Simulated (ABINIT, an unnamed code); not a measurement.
# Selenium (P3_121, 3 atoms a cell): changed settings of a GW run in ABINIT

Aim: change inputs of a GW run on Selenium (P3_121, 3 atoms a cell) and see what moves.

Program: ABINIT 10.8.3. Level of theory: PBE and many-body steps on it, plane waves. Results are calculated unless marked as measured.

## 1. Starting point

Symmetry: P3_121, No. 152, trigonal system. Conventional cell: a = 4.366 Å, b = 4.366 Å, c = 4.954 Å, α = 90.00°, β = 90.00°, γ = 120.00°. Se has 2 Se at 2.37 Å nearest.

The cell and positions come from the Crystallography Open Database and are kept as given unless a step says otherwise.

## 2. Screening, 3×3×4 mesh, 135 bands, screening to 141.5 eV

This step: ABINIT 10.8.3; RPA screening on PBE, plane waves, norm-conserving pseudopotentials.

The RPA dielectric matrix is built and inverted for each q.

run.abi reads:

```
acell 3*1.0 Angstrom
rprim 
  4.366199999998 0.000000000000 0.000000000000
  -2.183099999999 3.781240118002 0.000000000000
  0.000000000000 0.000000000000 4.953600000000
ntypat 1
znucl 34
natom 3
typat 1 1 1
xred 
  0.225400000000 0.000000000000 0.333333333333
  0.000000000000 0.225400000000 0.666666666667
  0.774600000000 0.774600000000 -0.000000000000
pp_dirpath "pseudos"
pseudos "Se.upf"
ecut 48
ngkpt 3 3 4
nshiftk 1
shiftk 0 0 0
kptopt 1
chksymbreak 0
istwfk *1
occopt 1
irdwfk 1
optdriver 3
nband 135
ecuteps 5.2
inclvkb 2
awtr 1
symchi 1
indata_prefix "in"
outdata_prefix "out"
tmpdata_prefix "tmp"
```

On the command line:

```
$ OMP_NUM_THREADS=1 mpirun -n 8 abinit run.abi > log
```

The program printed:

```text
.Version 10.8.3 of ABINIT. v10.8.2 released Aug 2026.

 Symmetries : space group P3_1 2 1 (#152); Bravais hP (primitive hexag.)
[... echo of the input left out ...]
== DATASET  1 ==================================================================
-   mpi_nproc: 8, omp_nthreads: 1 (-1 if OMP is not activated)

--- !DatasetInfo
iteration_state: {dtset: 1, }
dimensions: {natom: 3, nkpt: 10, mband: 135, nsppol: 1, nspinor: 1, nspden: 1, mpw: 8799, }
cutoff_energies: {ecut:  48.0, pawecutdg:  -1.0, }
electrons: {nelect:   7.20000000E+01, charge:   0.00000000E+00, occopt:   1.00000000E+00, tsmear:   1.00000000E-02, }

 SCREENING: Calculation of the susceptibility and dielectric matrices

 Based on a program developped by R.W. Godby, V. Olevano, G. Onida, and L. Reining.
 Incorporated in ABINIT by V. Olevano, G.-M. Rignanese, and M. Torrent.
.Using double precision arithmetic ; gwpc =  8

[... cell and pseudopotentials left out ...]
--------------------------------------------------------------------------------

 ==== K-mesh for the wavefunctions ====
 Number of points in the irreducible wedge :    10
[... list of points left out ...]
 Together with  6 symmetry operations and time-reversal symmetry
 yields    36 points in the full Brillouin Zone.

 ==== Q-mesh for the screening function ====
 Number of points in the irreducible wedge :    10
[... list of points left out ...]
 Together with  6 symmetry operations and time-reversal symmetry
 yields    36 points in the full Brillouin Zone.

 setmesh: FFT mesh size selected  =    32x   32x   45
          total number of points  =        46080

 vcoul_init : cutoff-mode = AUXILIARY_FUNCTION
 q-points for optical limit:   1
     1)      0.000010    0.000020    0.000030

- screening: taking advantage of time-reversal symmetry
- Maximum band index for partially occupied states nbvw = 36
- Remaining bands to be divided among processors   nbcw = 99
- Number of bands treated by each node ~12

 Number of electrons calculated from density =   72.0000; Expected =   72.0000
 average of density, n =  0.130460
 r_s =    1.2231
 omega_plasma =   34.8413 [eV]

 calculating chi0 at frequencies [eV] :
  1    0.000000E+00    0.000000E+00
  2    0.000000E+00    3.484128E+01

--------------------------------------------------------------------------------
  q-point number  1        q = ( 0.000000, 0.000000, 0.000000) [r.l.u.]
--------------------------------------------------------------------------------
[... chi0 elements left out ...]
 For q-point:  0.000010 0.000020 0.000030
  dielectric constant =  12.3850
  dielectric constant without local fields =  14.2942

  Average fulfillment of the sum rule on Im[epsilon] for q-point    1 :     29.67  [%]
[... wings left out ...]
  q-point number  2        q = ( 0.333333, 0.000000, 0.000000) [r.l.u.]
--------------------------------------------------------------------------------
[... chi0 elements left out ...]
  Average fulfillment of the sum rule on Im[epsilon] for q-point    2 :     32.24  [%]

 [... 8 further q-points ...]
```

Run time: 91 s. Hardware: 8 MPI ranks of Arm Neoverse V2, shared host; peak memory 4 GiB; 12 min of CPU time.

Numbers from this step:

```
ε∞ with local fields, on this mesh, along the program's q direction : 12.38
the same without local fields                                       : 14.29
plasma frequency                                                    : 34.84 eV
plane waves in the screening matrix                                 : 315
```

Local fields lower ε∞ by 13 %. On a Γ-centred mesh this coarse the value itself is usually too large, while a short band sum pulls it down.

## 3. Base

The self-energy is evaluated for the states that the input lists, and the levels follow from it, in one-shot runs by the linearised quasiparticle equation.

This step: G0W0 on PBE, plane waves, norm-conserving pseudopotentials.

run.abi, as its differences from that of step 2:

```diff
@@ -24,8 +24,17 @@
 irdwfk 1
-optdriver 3
+optdriver 4
 nband 135
+gwcalctyp 0
+ecutsigx 48
+symsigma 1
+nkptgw 2
+kptgw 
+  0.3333333333 0.3333333333 0.5000000000
+  0.0000000000 0.0000000000 0.0000000000
+bdgw 
+  35 39
+  34 38
 ecuteps 5.2
-inclvkb 2
-awtr 1
-symchi 1
+irdscr 1
+ppmodel 1
 indata_prefix "in"
```

The program printed:

```text
.Version 10.8.3 of ABINIT. v10.8.2 released Aug 2026.

 Symmetries : space group P3_1 2 1 (#152); Bravais hP (primitive hexag.)
[... echo of the input left out ...]
== DATASET  1 ==================================================================
-   mpi_nproc: 8, omp_nthreads: 1 (-1 if OMP is not activated)

--- !DatasetInfo
iteration_state: {dtset: 1, }
dimensions: {natom: 3, nkpt: 10, mband: 135, nsppol: 1, nspinor: 1, nspden: 1, mpw: 8799, }
cutoff_energies: {ecut:  48.0, pawecutdg:  -1.0, }
electrons: {nelect:   7.20000000E+01, charge:   0.00000000E+00, occopt:   1.00000000E+00, tsmear:   1.00000000E-02, }

 SIGMA: Calculation of the GW corrections

 Based on a program developped by R.W. Godby, V. Olevano, G. Onida, and L. Reining.
 Incorporated in ABINIT by V. Olevano, G.-M. Rignanese, and M. Torrent.
.Using double precision arithmetic ; gwpc =  8

[... cell and pseudopotentials left out ...]
--------------------------------------------------------------------------------

 ==== K-mesh for the wavefunctions ====
 Number of points in the irreducible wedge :    10
[... list of points left out ...]
 Together with  6 symmetry operations and time-reversal symmetry
 yields    36 points in the full Brillouin Zone.

 ==== Q-mesh for screening function ====
 Number of points in the irreducible wedge :    10
[... list of points left out ...]
 Together with  6 symmetry operations and time-reversal symmetry
 yields    36 points in the full Brillouin Zone.

 vcoul_init : cutoff-mode = AUXILIARY_FUNCTION
 q-points for optical limit:   1
     1)      0.000010    0.000020    0.000030
 setmesh: FFT mesh size selected  =    45x   45x   60
          total number of points  =       121500

 Number of electrons calculated from density =   72.0000; Expected =   72.0000
 average of density, n =  0.130460
 r_s =    1.2231
 omega_plasma =   34.8413 [eV]

 === KS Band Gaps ===
  >>>> For spin  1
   Minimum direct gap =   1.2613 [eV], located at k-point      :   0.3333  0.3333  0.5000
   Fundamental gap    =   1.2613 [eV], Top of valence bands at :   0.3333  0.3333  0.5000
                                       Bottom of conduction at :   0.3333  0.3333  0.5000
 SIGMA fundamental parameters:
 PLASMON POLE MODEL  1
 number of plane-waves for SigmaX                 8795
 number of plane-waves for SigmaC and W            315
 number of plane-waves for wavefunctions          8795
 number of bands                                   135
 number of independent spin polarizations            1
 number of spinorial components                      1
 number of k-points in IBZ                          10
 number of q-points in IBZ                          10
 number of symmetry operations                       6
 number of k-points in BZ                           36
 number of q-points in BZ                           36
 number of frequencies for dSigma/dE                 9
 frequency step for dSigma/dE [eV]                0.25
 number of omega for Sigma on real axis              0
 max omega for Sigma on real axis  [eV]           0.00
 zcut for avoiding poles [eV]                     0.10

 EPSILON^-1 parameters (SCR file):
 dimension of the eps^-1 matrix on file            315
 dimension of the eps^-1 matrix used               315
 number of plane-waves for wavefunctions          8795
 number of bands                                   135
 number of q-points in IBZ                          10
 number of frequencies                               2
 number of real frequencies                          1
 number of imag frequencies                          1

 matrix elements of self-energy operator (all in [eV])

 Perturbative Calculation

--- !SelfEnergy_ee
iteration_state: {dtset: 1, }
kpoint     : [   0.333,    0.333,    0.500, ]
spin       : 1
KS_gap     :    1.261
QP_gap     :    1.930
Delta_QP_KS:    0.669
data: !SigmaeeData |
     Band     E0 <VxcDFT>   SigX SigC(E0)      Z dSigC/dE  Sig(E)    E-E0       E
       35   4.066 -14.645 -16.399   1.560   0.785  -0.274 -14.798  -0.152   3.914
       36   4.066 -14.645 -16.399   1.560   0.785  -0.274 -14.798  -0.152   3.914
       37   5.327 -14.118 -10.310  -3.156   0.791  -0.264 -13.602   0.516   5.843
       38   7.003 -14.216  -9.793  -3.598   0.786  -0.273 -13.568   0.648   7.651
       39   7.003 -14.216  -9.793  -3.598   0.786  -0.273 -13.568   0.648   7.651

--- !SelfEnergy_ee
iteration_state: {dtset: 1, }
kpoint     : [   0.000,    0.000,    0.000, ]
spin       : 1
KS_gap     :    2.305
QP_gap     :    3.145
Delta_QP_KS:    0.840
data: !SigmaeeData |
     Band     E0 <VxcDFT>   SigX SigC(E0)      Z dSigC/dE  Sig(E)    E-E0       E
       34   2.240 -13.218 -16.259   2.575   0.771  -0.298 -13.577  -0.359   1.881
       35   2.240 -13.218 -16.259   2.575   0.771  -0.298 -13.577  -0.359   1.881
       36   3.873 -14.174 -16.657   2.164   0.779  -0.284 -14.422  -0.248   3.624
       37   6.177 -14.128  -9.811  -3.564   0.786  -0.272 -13.536   0.592   6.769
       38   6.177 -14.128  -9.811  -3.564   0.786  -0.272 -13.536   0.592   6.769

== END DATASET(S) ==============================================================
================================================================================

 -outvars: echo values of variables after computation  --------
           etotal      0.0000000000E+00
            nband         135
             nkpt          10
          spgroup         152
 [... the other variables as echoed above ...]

 Calculation completed.
```

Wall time 11 s (8 MPI ranks); peak memory 2.4 GiB.

This step gave:

```
G0W0 gap on the points computed              : 1.929 eV
starting gap on the mesh                     : 1.261 eV
k of the valence top                         : 0.3333, 0.3333, 0.5
k of the conduction bottom                   : 0.3333, 0.3333, 0.5
Z at the valence top                         : 0.785
Z at the conduction bottom                   : 0.791
least direct G0W0 gap on the computed points : 1.929 eV
```

The gap on the mesh goes from 1.26 eV to 1.93 eV, a correction of +0.67 eV.

(Part 1 of 2 ends here.)

[Paths, hosts, dates, memory and timing lines, banners, echoed tables and standing remarks are left out of the program output.]

[Logs are printed without paths, hosts, clocks, repeated set-up lines and the standing remarks that a program may print on its own settings, such as how far it seeks lower states.]

[Runs of the session that timed out or met a known fault of the program may be left out.]

[Hosts, paths, dates, database ids (printed as entryN), source tags and the programs' standing remarks are cut or masked in the printed files.]

[G0W0 gaps are taken among the corrected bands and points alone; a level outside them can change the order at an edge.]

[Where the unnamed code stands beside ABINIT at settings called matched, ABINIT's density can come from a denser mesh and the files from another edition; pairs whose starting gaps differed by over 0.03 eV were left out, so agreement reads better than it is.]
